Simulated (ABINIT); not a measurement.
A series of runs on BN (Qingsongite).

```
B N
1.0
     0.00000    1.80750    1.80750
     1.80750    0.00000    1.80750
     1.80750    1.80750    0.00000
B N
1 1
Direct
  0.00000 0.00000 0.00000
  0.25000 0.25000 0.25000
```

The cell and positions come from the Crystallography Open Database and are kept as given unless a step says otherwise.

One G0W0 run on PBE (8×8×8 mesh, 68 bands, screening to 244.9 eV, Godby-Needs plasmon pole) corrected all points of the mesh. The rows give the lowest empty level at some of them and its correction, each set counted from its own valence top. Program: ABINIT 10.8.3.

```tsv
k point	PBE level (eV)	correction (eV)
(0.500, 0.500, 0.000)	4.535	1.473
(0.500, 0.375, 0.125)	7.218	1.727
(-0.375, 0.375, 0.125)	8.389	1.822
Γ	8.878	2.052
(-0.250, 0.375, 0.125)	9.427	1.916
(-0.250, 0.250, 0.000)	9.794	1.892
(-0.250, 0.125, 0.000)	10.62	1.901
```

**Question.** Fit the values against the PBE level by a straight line and predict the withheld point, (-0.375, 0.500, 0.125) (PBE level = 6.584). How good is the prediction?

Least squares: the means are x = 8.409 and y = 1.826 eV; Σ(x − x̄)(y − ȳ) = 1.94 and Σ(x − x̄)² = 24.48, so the slope is 0.07925.

correction: 1.160 +0.0793 x eV, with an r.m.s. residual of 0.084 eV. It predicts 1.681 eV; the run gave 1.669 eV, a miss of −0.012 eV, 2 % of the range of the series. The miss is well under the scatter of the fit, which is partly luck.

A rigid shift has slope zero. Here the lowest empty band is stretched by 7.9 %, and over these points the correction spans 0.58 eV. The scatter about the line shows that the correction follows the character of each state, not its energy alone.

Limits: not at the basis limit.

Wall times in the study that this comes from, which may hold more runs than are used here (ABINIT, PBE, BN, 2 atoms, cutoff 36 Ha), all on 8 MPI ranks of Arm Neoverse V2, shared host:

| run | k-mesh | bands | screening cutoff | frequencies | wall time |
| --- | --- | --- | --- | --- | --- |
| SCF | 10×10×10 | – | – | – | 2.9 s |
| states at fixed density | 8×8×8 | 76 | – | – | 4.4 s |
| screening | 8×8×8 | 68 | 9 Ha | plasmon pole | 19 s |
| G0W0 self-energy | 8×8×8 | 68 | 9 Ha | plasmon pole | 3.9 min |

Each time is that of one step. Some steps read the files of earlier runs, which need not all be listed here.

[Paths, hosts, dates, memory and timing lines, banners, echoed tables and standing remarks are left out of the program output.]

[Logs are printed without paths, hosts, clocks, repeated set-up lines and the standing remarks that a program may print on its own settings, such as how far it seeks lower states.]

[Runs of the session that timed out or met a known fault of the program may be left out.]

[Hosts, paths, dates, database ids (printed as entryN), source tags and the programs' standing remarks are cut or masked in the printed files.]

[G0W0 gaps are taken among the corrected bands and points alone; a level outside them can change the order at an edge.]

[Where the unnamed code stands beside ABINIT at settings called matched, ABINIT's density can come from a denser mesh and the files from another edition; pairs whose starting gaps differed by over 0.03 eV were left out, so agreement reads better than it is.]
